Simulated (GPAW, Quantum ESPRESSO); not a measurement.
Consider KAgF3 (Cmmm).

```
Ag K F
1.0
     3.09300   -3.13500    0.00000
     3.09300    3.13500    0.00000
     0.00000    0.00000    4.15000
Ag K F
1 1 3
Direct
  0.50000 0.50000 0.00000
  0.00000 0.00000 0.50000
  0.50000 0.50000 0.50000
  0.00000 0.50000 0.00000
  0.50000 0.00000 0.00000
```

Absorber: atom 2, with 8 F at 3.03 Å, 2 F at 3.09 Å and 2 F at 3.13 Å (distorted cuboctahedral, site symmetry mmm). Method: GPAW, LDA, excited-electron core hole (neutral cell), 10-atom cell with 6.1 Å between holes, 6×6×6 k points, dipole transitions, Gaussian full width 0.9 eV up to 4 eV, rising linearly to 3.5 eV at 25 eV.

Q: Where do the maxima of the K K edge fall?

Main maxima up to 30 eV above the zero (height): 5.2 eV (2.38), 8.3 eV (2.44), 20.8 eV (1.01) and 29.0 eV (1.98). A K edge sees empty p states on the absorber. The total-energy difference is 3610.60 eV. One term is added: -19.73 eV, since the hole is spin-paired here and a spin-polarised one costs that much less in the free atom (computed apart). The photon energy is then 3590.87 eV. The tabulated edge of the element is 3608.4 eV. The functional leaves an error in such absolute values: in the free atom LDA prices this hole 11.1 eV below PBE (computed apart), and PBE is itself good to a few eV.

The K K spectrum (energy from the lowest empty level; intensity scaled to a mean of 1 over the first 20 eV; polarised curves are means over the symmetry-equivalent atoms):

```csv
E (eV),isotropic,ε ∥ x,ε ∥ y,ε ∥ z
-2.0,0.00,0.00,0.00,0.00
-1.5,0.00,0.00,0.00,0.00
-1.0,0.00,0.00,0.00,0.00
-0.5,0.00,0.00,0.00,0.00
0.0,0.00,0.00,0.00,0.00
0.5,0.01,0.01,0.01,0.01
1.0,0.04,0.04,0.04,0.04
1.5,0.10,0.10,0.10,0.09
2.0,0.20,0.20,0.20,0.19
2.5,0.22,0.22,0.21,0.22
3.0,0.25,0.26,0.26,0.24
3.5,0.64,0.66,0.66,0.59
4.0,1.08,1.06,1.07,1.11
4.5,1.54,1.46,1.49,1.68
5.0,2.25,2.12,2.17,2.46
5.5,2.21,2.11,2.15,2.38
6.0,1.38,1.35,1.40,1.40
6.5,1.17,1.21,1.29,1.01
7.0,1.62,1.76,1.83,1.27
7.5,2.13,2.39,2.42,1.57
8.0,2.40,2.73,2.72,1.74
8.5,2.42,2.71,2.64,1.92
9.0,2.30,2.43,2.30,2.18
9.5,2.12,2.04,1.92,2.39
10.0,1.83,1.59,1.51,2.39
10.5,1.38,1.07,1.03,2.04
11.0,0.95,0.68,0.68,1.49
11.5,0.71,0.55,0.55,1.05
12.0,0.63,0.56,0.54,0.80
12.5,0.59,0.55,0.53,0.68
13.0,0.51,0.49,0.47,0.56
13.5,0.42,0.42,0.41,0.42
14.0,0.37,0.40,0.39,0.32
14.5,0.38,0.43,0.43,0.27
15.0,0.43,0.50,0.50,0.29
15.5,0.51,0.58,0.59,0.36
16.0,0.61,0.67,0.67,0.48
16.5,0.71,0.76,0.75,0.62
17.0,0.80,0.83,0.81,0.74
17.5,0.86,0.88,0.86,0.84
18.0,0.89,0.90,0.88,0.88
18.5,0.90,0.91,0.90,0.89
19.0,0.92,0.92,0.94,0.89
19.5,0.95,0.95,0.98,0.91
20.0,0.98,0.98,1.02,0.95
20.5,1.01,0.99,1.04,1.00
21.0,1.01,0.97,1.02,1.04
21.5,0.99,0.94,0.99,1.06
22.0,0.96,0.89,0.94,1.05
22.5,0.91,0.84,0.89,1.01
23.0,0.87,0.80,0.85,0.95
23.5,0.84,0.79,0.83,0.89
24.0,0.82,0.80,0.84,0.82
24.5,0.84,0.84,0.89,0.79
25.0,0.89,0.91,0.96,0.79
25.5,0.98,1.01,1.08,0.84
26.0,1.11,1.15,1.24,0.93
26.5,1.27,1.33,1.43,1.06
27.0,1.46,1.53,1.63,1.23
27.5,1.66,1.73,1.83,1.42
28.0,1.83,1.91,1.97,1.61
28.5,1.94,2.02,2.04,1.77
29.0,1.98,2.04,2.01,1.88
29.5,1.93,1.98,1.89,1.92
30.0,1.81,1.84,1.72,1.88
30.5,1.65,1.67,1.53,1.77
31.0,1.49,1.50,1.35,1.61
31.5,1.33,1.35,1.21,1.43
32.0,1.20,1.24,1.10,1.26
```

The primitive cell holds an odd number of electrons, so a spin-paired run has to come out metallic; that is right for a metal, but some such compounds are magnetic or distorted insulators. The holes are only 6.1 Å apart, so the shape is probably not converged with cell size; no larger cell was run here. The mesh is coarse (0.24 Å⁻¹ between points), so small maxima may be mesh ripples. Lifetime broadening is put in by hand, and intensities beyond about 20 eV depend on it and on the partial waves. The structure is a published determination, not relaxed.

What the underlying runs cost (GPAW, LDA, KAgF3, cutoff 500 eV), all on 4 MPI ranks of Arm Neoverse V1, shared host:

| run | atoms | k-mesh | spectrum's k-mesh | empty bands | core hole | wall time |
| --- | --- | --- | --- | --- | --- | --- |
| SCF | 5 | 6×6×6 | – | – | – | 19 s |
| core-level spectrum | 10 | 5×5×5 | 6×6×6 | 99 | XCH | 3.2 min |

[Banner, clock and machine lines of the logs are left out without a mark of their own.]

[Logs are printed without paths, hosts, clocks, repeated set-up lines and the standing remarks that a program may print on its own settings, such as how far it seeks lower states.]

[Hosts, paths, dates, database ids (printed as entryN), source tags and the programs' standing remarks are cut or masked in the printed files.]

[Lists of maxima count a maximum above −3 eV only where it reaches 4 % of the highest in the window and stands out from its surroundings by 2 % of it (1.5 % where it reaches 55 %); shoulders and weaker maxima are passed over, and of the rest the first, up to two pre-edge ones and the few strongest are named.]

[This study's Quantum ESPRESSO runs used version 7.5.]
